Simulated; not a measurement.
**V_Li (−1) in a 64-atom cell of LiTaF6 (R-3)**

One charge state (−1) of a vacancy in LiTaF6 (R-3), run in a cell of 64 host atoms with 1 Li taken out.

Calculated with an electronic-structure code; plane-wave PAW DFT, PBEsol and r2SCAN; relaxation and single points of a defect supercell at fixed charge in a uniform background.

**1. Set-up**

The cell holds 63 atoms: 7 Li, 8 Ta and 48 F. Its edges and angles: a = 11.134 Å, b = 11.134 Å, c = 11.134 Å, α = 60.0°, β = 60.0°, γ = 60.0°. It derives from LiTaF6 (space group R-3). Nearest the centre at fractional (0.250, 0.750, 0.750): F28 at 2.03 Å, F30 at 2.03 Å, F29 at 2.03 Å, F26 at 2.03 Å, F31 at 2.03 Å, F27 at 2.03 Å, Ta2 at 3.94 Å, Ta49 at 3.94 Å. The cell carries charge −1.

The host's dielectric constants go in as inputs: 2.05 for the electrons alone, 6.02 with the ions, from a response run on this crystal (DFPT, PBEsol) at that run's own cell.

The cell's shortest repeat is 11.1 Å.

**2. Relaxation, PBEsol**

Random displacements of about 0.05 Å break the site symmetry at the start, so that the relaxation can reach a distorted minimum if there is one. Forces are taken at one point at (¼, ¼, ¼). The cell holds 1 electron more than the neutral one, with a uniform background that keeps it neutral on the whole.

qm1.relax/input.yaml

```yaml
crystal:
  lattice:
    - [5.56337654, 3.21201698, 9.09339948]
    - [-5.56337654, 3.21201698, 9.09339948]
    - [0.0, -6.42403385, 9.09339952]
  atoms:
    - { symbol: Li, position: [0.25, 0.25, 0.25] }
    - { symbol: Ta, position: [0.0, 0.0, 0.0] }
    - { symbol: F, position: [0.37582076, 0.12111146, 0.38199118] }
    - { symbol: F, position: [0.12111146, 0.38199118, 0.37582076] }
    - { symbol: F, position: [0.38199118, 0.37582076, 0.12111146] }
    - { symbol: F, position: [0.12417924, 0.37888854, 0.11800882] }
    - { symbol: F, position: [0.37888854, 0.11800882, 0.12417924] }
    - { symbol: F, position: [0.11800882, 0.12417924, 0.37888854] }
    - { symbol: Li, position: [0.25, 0.25, 0.75] }
    - { symbol: Ta, position: [0.0, 0.0, 0.5] }
    - { symbol: F, position: [0.37582076, 0.12111146, 0.88199118] }
    - { symbol: F, position: [0.12111146, 0.38199118, 0.87582076] }
    - { symbol: F, position: [0.38199118, 0.37582076, 0.62111146] }
    - { symbol: F, position: [0.12417924, 0.37888854, 0.61800882] }
    - { symbol: F, position: [0.37888854, 0.11800882, 0.62417924] }
    - { symbol: F, position: [0.11800882, 0.12417924, 0.87888854] }
    - { symbol: Li, position: [0.25, 0.75, 0.25] }
    - { symbol: Ta, position: [0.0, 0.5, 0.0] }
    - { symbol: F, position: [0.37582076, 0.62111146, 0.38199118] }
    - { symbol: F, position: [0.12111146, 0.88199118, 0.37582076] }
    - { symbol: F, position: [0.38199118, 0.87582076, 0.12111146] }
    - { symbol: F, position: [0.12417924, 0.87888854, 0.11800882] }
    - { symbol: F, position: [0.37888854, 0.61800882, 0.12417924] }
    - { symbol: F, position: [0.11800882, 0.62417924, 0.37888854] }
    - { symbol: Ta, position: [0.0, 0.5, 0.5] }
    - { symbol: F, position: [0.37582076, 0.62111146, 0.88199118] }
    - { symbol: F, position: [0.12111146, 0.88199118, 0.87582076] }
    - { symbol: F, position: [0.38199118, 0.87582076, 0.62111146] }
    - { symbol: F, position: [0.12417924, 0.87888854, 0.61800882] }
    - { symbol: F, position: [0.37888854, 0.61800882, 0.62417924] }
    - { symbol: F, position: [0.11800882, 0.62417924, 0.87888854] }
    - { symbol: Li, position: [0.75, 0.25, 0.25] }
    - { symbol: Ta, position: [0.5, 0.0, 0.0] }
    - { symbol: F, position: [0.87582076, 0.12111146, 0.38199118] }
    - { symbol: F, position: [0.62111146, 0.38199118, 0.37582076] }
    - { symbol: F, position: [0.88199118, 0.37582076, 0.12111146] }
    - { symbol: F, position: [0.62417924, 0.37888854, 0.11800882] }
    - { symbol: F, position: [0.87888854, 0.11800882, 0.12417924] }
    - { symbol: F, position: [0.61800882, 0.12417924, 0.37888854] }
    - { symbol: Li, position: [0.75, 0.25, 0.75] }
    - { symbol: Ta, position: [0.5, 0.0, 0.5] }
    - { symbol: F, position: [0.87582076, 0.12111146, 0.88199118] }
    - { symbol: F, position: [0.62111146, 0.38199118, 0.87582076] }
    - { symbol: F, position: [0.88199118, 0.37582076, 0.62111146] }
    - { symbol: F, position: [0.62417924, 0.37888854, 0.61800882] }
    - { symbol: F, position: [0.87888854, 0.11800882, 0.62417924] }
    - { symbol: F, position: [0.61800882, 0.12417924, 0.87888854] }
    - { symbol: Li, position: [0.75, 0.75, 0.25] }
    - { symbol: Ta, position: [0.5, 0.5, 0.0] }
    - { symbol: F, position: [0.87582076, 0.62111146, 0.38199118] }
    - { symbol: F, position: [0.62111146, 0.88199118, 0.37582076] }
    - { symbol: F, position: [0.88199118, 0.87582076, 0.12111146] }
    - { symbol: F, position: [0.62417924, 0.87888854, 0.11800882] }
    - { symbol: F, position: [0.87888854, 0.61800882, 0.12417924] }
    - { symbol: F, position: [0.61800882, 0.62417924, 0.37888854] }
    - { symbol: Li, position: [0.75, 0.75, 0.75] }
    - { symbol: Ta, position: [0.5, 0.5, 0.5] }
    - { symbol: F, position: [0.87582076, 0.62111146, 0.88199118] }
    - { symbol: F, position: [0.62111146, 0.88199118, 0.87582076] }
    - { symbol: F, position: [0.88199118, 0.87582076, 0.62111146] }
    - { symbol: F, position: [0.62417924, 0.87888854, 0.61800882] }
    - { symbol: F, position: [0.87888854, 0.61800882, 0.62417924] }
    - { symbol: F, position: [0.61800882, 0.62417924, 0.87888854] }
  host:
    repeats: [2, 2, 2]
    atoms:
      - { symbol: Li, position: [0.5, 0.5, 0.5] }
      - { symbol: Ta, position: [0.0, 0.0, 0.0] }
      # ... 6 more atoms of the perfect host
total_charge: -1
basis:
  ecutwfc: 420
  xc_grid: 2
hamiltonian:
  xc: pbesol
kpoints:
  mp_grid: { grid: [1, 1, 1], shift: [0.25, 0.25, 0.25] }
scf:
  occupations: { method: fixed }
  max_iter: 60
output:
  forces: true
  charged_corrections:
    epsilon: 2.05
    static_epsilon: 6.02
    defect_position: [0.25, 0.75, 0.75]
relax:
  f_tol: 0.02
  max_steps: 80
  random_displacement: { amplitude: 0.05, seed: 9351 }
checkpoint:
  write: "../qm1.relax.run"
  compress: false
  write_wavefunctions: true
  write_every: 100000
```

Started as:

```
dft run input.yaml --threads 4 --pin off --max-ram 7536MiB --backend cpu --events-out ev --progress --plain --runs-dir out
```

Numbers of over 12 decimals in the logs are rounded to 6 here.

Log:

```text
[... repeated set-up lines and file paths are left out, and long positions are rounded to six places ...]
Engine: dft, aarch64-unknown-linux-gnu
Pseudopotentials: kind: paw
Pseudopotential: Li, paw, valence charge 3, recommended cutoff 420 eV (normal), Li.paw
Pseudopotential: Ta, paw, valence charge 13, recommended cutoff 420 eV (normal), Ta.paw
Pseudopotential: F, paw, valence charge 7, recommended cutoff 420 eV (normal), F.paw
Functional definition: PBEsol
  exchange = pbesol_x
  correlation = pbesol_c
Crystal: 63 atoms, lattice volume = 974.976 Å³
Basis set: ecut = 420 eV, 19063 PW (Γ), exchange–correlation on 150×150×150 points (8 copies of the dense FFT grid, shifted against one another)
Bands: 294, of which v1, the nominal top of the filled ones, is band 231 counted from 1 (230 counted from 0)
Symmetry: 1 space group operations
k-points: 1
Non-local potential: Li, projectors of the file, l = 0: 3, l = 1: 2, l = 2: 1
Non-local potential: Ta, projectors of the file, l = 0: 3, l = 1: 2, l = 2: 2, l = 3: 1
Non-local potential: F, projectors of the file, l = 0: 2, l = 1: 2, l = 2: 1
PAW form: soft (Blöchl's): semilocal exchange-correlation on the pseudo side does not see the compensation charge
PAW frozen core: Ta, regenerated for the run's functional, and the local potential with it (the file was generated under x = pbe(κ = 0.804, μ = 0.219515), c = pbe(β = 0.066725))
PAW frozen core: F, regenerated for the run's functional, and the local potential with it (the file was generated under x = pbe(κ = 0.804, μ = 0.219515), c = pbe(β = 0.066725))
PAW one-centre angular grid: Li, 110 points (default); XC on 64 Gauss nodes
PAW one-centre angular grid: Ta, 590 points (default); XC on 64 Gauss nodes
PAW one-centre angular grid: F, 110 points (default); XC on 64 Gauss nodes
Initial density: superposition of atomic densities (neutral atoms scaled as one to the charged cell's electrons: chi_scale 0, normalization atom), corrected by the library's trained network
Initial wavefunctions: pseudopotential atomic-orbital guess
Functional: x = pbesol(κ = 0.804, μ = 0.123457), c = pbesol(β = 0.046)
SCF iter   1: F=—  HF=-118360.147920 eV  |F-HF|=—  |Δ(HF+E_count)|=         —  Δρ=1.75e-2  dr2=1.87e0  ethr=1.77e-3  ⟨swp⟩=5.0  Hψ=861  notcnv=0  defer=60
preconditioner: auto → Resta (q_TF=auto, 2.409 Å⁻¹)  ε∞=3.3  [insulator: Δε(μ)=5.015 eV  Ē_g=15.463 eV  n_scr=258 (ndim 8)  ℏωp=23.3 eV  f_vac=0.288  ε∞_Penn≈3.3]
SCF iter   2: F=—  HF=-118359.663037 eV  |F-HF|=—  |Δ(HF+E_count)|=   4.85e-1  Δρ=3.95e-3  dr2=1.39e-1  ethr=4.04e-4  ⟨swp⟩=2.0  Hψ=458  notcnv=0  defer=57
SCF iter   3: F=—  HF=-118359.631196 eV  |F-HF|=—  |Δ(HF+E_count)|=   3.18e-2  Δρ=1.17e-3  dr2=1.62e-2  ethr=3.02e-5  ⟨swp⟩=3.0  Hψ=385  notcnv=0  defer=61
SCF iter   4: F=—  HF=-118359.626112 eV  |F-HF|=—  |Δ(HF+E_count)|=   5.08e-3  Δρ=5.31e-4  dr2=2.81e-3  ethr=3.50e-6  ⟨swp⟩=2.0  Hψ=462  notcnv=0  defer=61
SCF iter   5: F=—  HF=-118359.626740 eV  |F-HF|=—  |Δ(HF+E_count)|=   6.28e-4  Δρ=2.48e-4  dr2=7.16e-4  ethr=6.08e-7  ⟨swp⟩=2.0  Hψ=455  notcnv=0  defer=61
SCF iter   6: F=—  HF=-118359.626588 eV  |F-HF|=—  |Δ(HF+E_count)|=   1.52e-4  Δρ=7.93e-5  dr2=9.03e-5  ethr=1.55e-7  ⟨swp⟩=2.0  Hψ=387  notcnv=0  defer=61
SCF iter   7: F=—  HF=-118359.626588 eV  |F-HF|=—  |Δ(HF+E_count)|=   6.97e-9  Δρ=5.89e-5  dr2=2.85e-5  ethr=1.95e-8  ⟨swp⟩=2.0  Hψ=422  notcnv=0  defer=61
SCF iter   8: F=-118359.626586 eV  HF=-118359.626586 eV  |F-HF|=3.27e-8  |Δ(HF+E_count)|=   2.68e-6  Δρ=1.13e-5  dr2=1.45e-6  ethr=2.16e-9  ⟨swp⟩=4.0  Hψ=884  notcnv=0
SCF 1 converged in 8 iterations: F = -118359.626586 eV  dr2 = 1.45e-6
  greatest PAW one-centre occupation: 1.000 electrons in one spin orbital (limit 2), on the Ta atom at site 24 (counted from 0), in its partial waves of l = 0
relax step   1: F+E_penalty+E_count = -118359.62658567 eV  Δ(F+E_penalty+E_count) = +0.000e0 eV  max|allowed force component| = 3.535e0 eV/Å  Δτ_max = 0.0000 Å  (8 SCF iters, dr2 threshold 1.00e-5 eV, accepted)
[... the SCF cycles and remarks between the steps are left out from here to the last step ...]
relax step   2: F+E_penalty+E_count = -118360.91301774 eV  Δ(F+E_penalty+E_count) = -1.286e0 eV  max|allowed force component| = 1.004e0 eV/Å  Δτ_max = 0.0950 Å  (6 SCF iters, dr2 threshold 1.00e-4 eV, accepted)
relax step   3: F+E_penalty+E_count = -118361.05633446 eV  Δ(F+E_penalty+E_count) = -1.433e-1 eV  max|allowed force component| = 3.068e-2 eV/Å  Δτ_max = 0.0587 Å  (6 SCF iters, dr2 threshold 6.30e-5 eV, accepted)
relax step   4: F+E_penalty+E_count = -118361.05634070 eV  Δ(F+E_penalty+E_count) = -6.236e-6 eV  max|allowed force component| = 3.072e-2 eV/Å  Δτ_max = 0.0000 Å  (5 SCF iters, accepted)
SCF iter   1: F=—  HF=-118361.056889 eV  |F-HF|=—  |Δ(HF+E_count)|=         —  Δρ=4.88e-3  dr2=5.86e-2  ethr=5.81e-4  ⟨swp⟩=5.0  Hψ=608  notcnv=0  defer=57
SCF iter   2: F=—  HF=-118361.063999 eV  |F-HF|=—  |Δ(HF+E_count)|=   7.11e-3  Δρ=2.49e-3  dr2=1.61e-2  ethr=1.27e-5  ⟨swp⟩=2.0  Hψ=338  notcnv=0  defer=60
SCF iter   3: F=—  HF=-118361.068867 eV  |F-HF|=—  |Δ(HF+E_count)|=   4.87e-3  Δρ=5.06e-4  dr2=1.55e-3  ethr=3.48e-6  ⟨swp⟩=3.0  Hψ=467  notcnv=0  defer=57
SCF iter   4: F=—  HF=-118361.068706 eV  |F-HF|=—  |Δ(HF+E_count)|=   1.60e-4  Δρ=1.68e-4  dr2=1.88e-4  ethr=3.35e-7  ⟨swp⟩=2.0  Hψ=424  notcnv=0  defer=56
SCF iter   5: F=—  HF=-118361.068744 eV  |F-HF|=—  |Δ(HF+E_count)|=   3.74e-5  Δρ=4.08e-5  dr2=1.25e-5  ethr=4.07e-8  ⟨swp⟩=2.0  Hψ=385  notcnv=0  defer=56
SCF iter   6: F=—  HF=-118361.070086 eV  |F-HF|=—  |Δ(HF+E_count)|=   1.34e-3  Δρ=3.22e-5  dr2=7.09e-6  ethr=2.70e-9  ⟨swp⟩=2.0  Hψ=461  notcnv=0  defer=56
SCF iter   7: F=—  HF=-118361.070085 eV  |F-HF|=—  |Δ(HF+E_count)|=   6.36e-7  Δρ=4.22e-6  dr2=1.76e-7  ethr=1.54e-9  ⟨swp⟩=2.0  Hψ=412  notcnv=0  defer=56
SCF iter   8: F=—  HF=-118361.070085 eV  |F-HF|=—  |Δ(HF+E_count)|=   2.41e-7  Δρ=3.38e-6  dr2=1.02e-7  ethr=2.16e-11  ⟨swp⟩=4.0  Hψ=902  notcnv=0
SCF iter   9: F=-118361.070085 eV  HF=-118361.070085 eV  |F-HF|=1.44e-9  |Δ(HF+E_count)|=   9.02e-9  Δρ=9.61e-7  dr2=6.96e-9  ethr=2.16e-11  ⟨swp⟩=4.0  Hψ=843  notcnv=0
SCF 5 converged in 9 iterations: F = -118361.070085 eV  dr2 = 6.96e-9
relax step   5: F+E_penalty+E_count = -118361.07008536 eV  Δ(F+E_penalty+E_count) = -1.374e-2 eV  max|allowed force component| = 1.838e-2 eV/Å  Δτ_max = 0.0985 Å  (9 SCF iters, accepted)
NSCF: frozen V_eff on 1 k-points
the band table was solved once a step of the walk had ended and its energy, with any forces and stress, was formed, with the checks that follow a solve (1214 applications of the Hamiltonian). They found nothing against the state; [...]
SCF converged after 9 iterations
Free energy (F): -118361.070085 eV
Harris-Foulkes:  -118361.070085 eV  (|F-HF|=1.44e-9)
Internal energy: -118361.070085 eV  (E = F + TS)
E sigma→0 (E₀):  -118361.070085 eV
Fermi energy:    -0.908017 eV
--- Per-component energies (eV) ---
  E_band       = -6008.656155
  E_kinetic    = 12919.215151
  E_local      = -47719.034561  (includes V_loc(G=0)·N_el)
  E_nonlocal   = 3445.642252
  E_hartree    = 18033.641431
  E_xc         = -5559.175818
  E_vxc        = -6558.669804  (∫ρ·V_xc dr)
  E_paw        = -75614.636795  (= ΣΔE_a)
  E_vpaw       = -4163.201242  (= ΣTr[D̂ρ^β])
  E_aug_tail   = 0.099062  (compensation charges beyond the density's cutoff)
  E_ewald      = -23870.567226
  E_core_change = 3.746418  (= ΣΔE_core)
  E_smearing   = -0.000000  (= −TS)
  E_closure    = 0.000000  (closes the sum)
  E_deformation_potential = -9.666166  (in the stress; not in F)
  Σ components = -118361.070085   (vs F -118361.070085, Δ=0.00e0)
--- Forces (eV/Å), atoms counted from 1 ---
  atom   1  Li     0.00000714    -0.00107705    -0.00011937
  atom   2  Ta    -0.00569485    -0.00919799     0.00328324
  [... 7 atoms left out ...]
  atom  10  Ta    -0.01018766    -0.00016836    -0.00487750
  [... 15 atoms left out ...]
  atom  26  F     -0.01800195    -0.00464297    -0.00401564
  atom  27  F      0.00635670     0.01797695    -0.00232687
  atom  28  F      0.01411288    -0.01593904    -0.00562128
  atom  29  F      0.01837846     0.00430765     0.00355365
  atom  30  F     -0.00728699    -0.01751633     0.00328043
  atom  31  F     -0.01363224     0.01565360     0.00411636
  [... 9 atoms left out ...]
  atom  41  Ta    -0.00508755     0.00834708     0.00400544
  [... 7 atoms left out ...]
  atom  49  Ta     0.00858607    -0.00017362     0.00405676
  [... 14 atoms left out ...]
  max |Σ_I F_I| component: 7.41e-6 eV/Å
--- Charged-cell corrections in eV (Makov–Payne, q = -1.000 e, ε = 6.020) ---
  F (periodic)     = -118361.070085  (uncorrected; the corrections below are reported, never added to it)
  E_corr1          = +0.348364  (monopole, q²α_M/2εL)
  F Makov-Payne    = -118360.721721  (F + E_corr1; no measured alignment; for a localised charge, not one spread in a band: unchecked)
  no potential alignment in this run, which stands beside a crystal: run the host's input off dft write-host-input, and read the two finished runs by dft place-levels (neither reads a slab, a wire or a sheet, whose cell leaves a vacuum)
--- Band table (eV) ---
  k-point 0: bands = ["-67.4418", "-67.4417", "-67.0173", "-67.0171", [... 286 left out ...] "12.3858", "12.4568", "12.4580", "12.6721"]
--- Relaxed structure (5 steps of the walk, 5 accepted, 0 SCFs on fresh bases) ---
  F+E_penalty+E_count = -118361.07008536 eV   max|allowed force component| = 1.838e-2 eV/Å
  atoms:
    - { symbol: Li, position: [0.250508, 0.249897, 0.249234] }
    - { symbol: Ta, position: [0.000216, 0.000596, -0.001095] }
    [... 7 atoms left out ...]
    - { symbol: Ta, position: [0.001036, 6.324313486580357e-5, 0.498481] }
    [... 15 atoms left out ...]
    - { symbol: F, position: [0.368231, 0.615805, 0.896719] }
    - { symbol: F, position: [0.118869, 0.897452, 0.866908] }
    - { symbol: F, position: [0.399252, 0.866215, 0.616550] }
    - { symbol: F, position: [0.132943, 0.883849, 0.601722] }
    - { symbol: F, position: [0.381506, 0.601946, 0.632093] }
    - { symbol: F, position: [0.101217, 0.633583, 0.882644] }
    [... 9 atoms left out ...]
    - { symbol: Ta, position: [0.501212, -0.000746, 0.499201] }
    [... 7 atoms left out ...]
    - { symbol: Ta, position: [0.500047, 0.499596, 6.254482792472649e-5] }
    [... 14 atoms left out ...]
```

The job ended after 63 s (4 threads of Arm Neoverse V1, shared host; peak memory 1.8 GiB; 4 min of CPU time).

The steps of the relaxation:

```
step  energy less that of the first step (eV)  largest force component (eV/Å)
   1                                   0.0000                          3.5346
   2                                  -1.2864                          1.0036
   3                                  -1.4297                          0.0307
   4                                  -1.4298                          0.0307
   5                                  -1.4435                          0.0184
```

The atoms that moved most (Å, from the sites as typed, ahead of the random displacement, the mean shift of all atoms taken out):

```
atom      dx      dy      dz  length
 F31  -0.149  -0.052  -0.029   0.161
 F28   0.146   0.049   0.032   0.158
 F30   0.101  -0.099  -0.046   0.148
 F29   0.018   0.144  -0.019   0.147
 F27  -0.102   0.095   0.043   0.146
 F26  -0.016  -0.141   0.021   0.143
 F16  -0.100  -0.032   0.059   0.121
 F13   0.099   0.030  -0.062   0.121
```

The largest force component ends at 0.0184 eV/Å, within the tolerance of 0.02 eV/Å. The energy fell by 1.44 eV, counted from the randomly displaced start.

The atoms nearest to the centre after the run:

```
atom  distance (Å)
 F27         2.088
 F26         2.091
 F31         2.095
 F29         2.095
 F28         2.097
 F30         2.100
 Ta2         3.931
Ta49         3.936
Ta18         3.937
Ta41         3.939
Ta10         3.939
Ta57         3.944
```

(Part 1 of 2 ends here.)

[Logs are printed without paths, hosts, clocks, repeated set-up lines and the standing remarks that a program may print on its own settings, such as how far it seeks lower states.]

[Hosts, paths, dates, database ids (printed as entryN), source tags and the programs' standing remarks are cut or masked in the printed files.]

[A defect's name tells the site on which it was built; relaxed atoms can leave that site.]

[For some hosts the program warned that the k-mesh of the response run may be too coarse for force constants and the static dielectric constant; such warnings are not shown here.]
